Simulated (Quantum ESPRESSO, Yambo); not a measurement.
Planning a run of Yambo 5.3.0 on CdTe (F-43m). The input:

```
HF_and_locXC
gw0
dyson
ppa
em1d
rim_cut
RandQpts= 1000000
RandGvec= 1 RL
EXXRLvcs= 94 Ry
VXCRLvcs= 376 Ry
Chimod= "HARTREE"
% BndsRnXp
 1 | 119 |
%
NGsBlkXp= 11 Ry
% LongDrXp
 1 | 1 | 1 |
%
% GbndRnge
 1 | 119 |
%
DysSolver= "n"
ExtendOut
PPAPntXp= 27.21138 eV
% QPkrange
 1 | 8 | 14 | 26 |
%
GfnQPdb= "E < ./gw1/ndb.QP"
```

The database entry behind the starting cell differs from later determinations by our own check (an axis about 1.1 % short against later determinations), so it need not match the best structure at ambient conditions.

```sh
OMP_NUM_THREADS=1 mpirun -n 4 yambo -F gw2.in -J gw2,gw1_W -C gw2 > gw2.log
```

The stored states that it reads are on a 4×4×4 mesh. The structure is cubic, space group F-43m (No. 216). Conventional cell: a = 6.410 Å, b = 6.410 Å, c = 6.410 Å, α = 90.00°, β = 90.00°, γ = 90.00°. Nearest to Cd lie 4 Te at 2.78 Å. Nearest to Te lie 4 Cd at 2.78 Å. Farther neighbours and most contacts between anions are not listed.

**Question.** How long will it take on 4 MPI ranks of Arm Neoverse V1, shared host, and how much memory?

It took 16 min; on shared hardware allow 7.9 min to 32 min. Peak host memory was 2.8 GiB.

The screening grows as filled bands × empty bands × pairs of k points, times the square of the screening basis for the matrix.

[Paths, hosts, dates, memory and timing lines, banners, echoed tables and standing remarks are left out of the program output.]

[Logs are printed without paths, hosts, clocks, repeated set-up lines and the standing remarks that a program may print on its own settings, such as how far it seeks lower states.]

[Runs of the session that timed out or met a known fault of the program may be left out.]

[Hosts, paths, dates, database ids (printed as entryN), source tags and the programs' standing remarks are cut or masked in the printed files.]

[This study's Quantum ESPRESSO runs used version 7.5.]
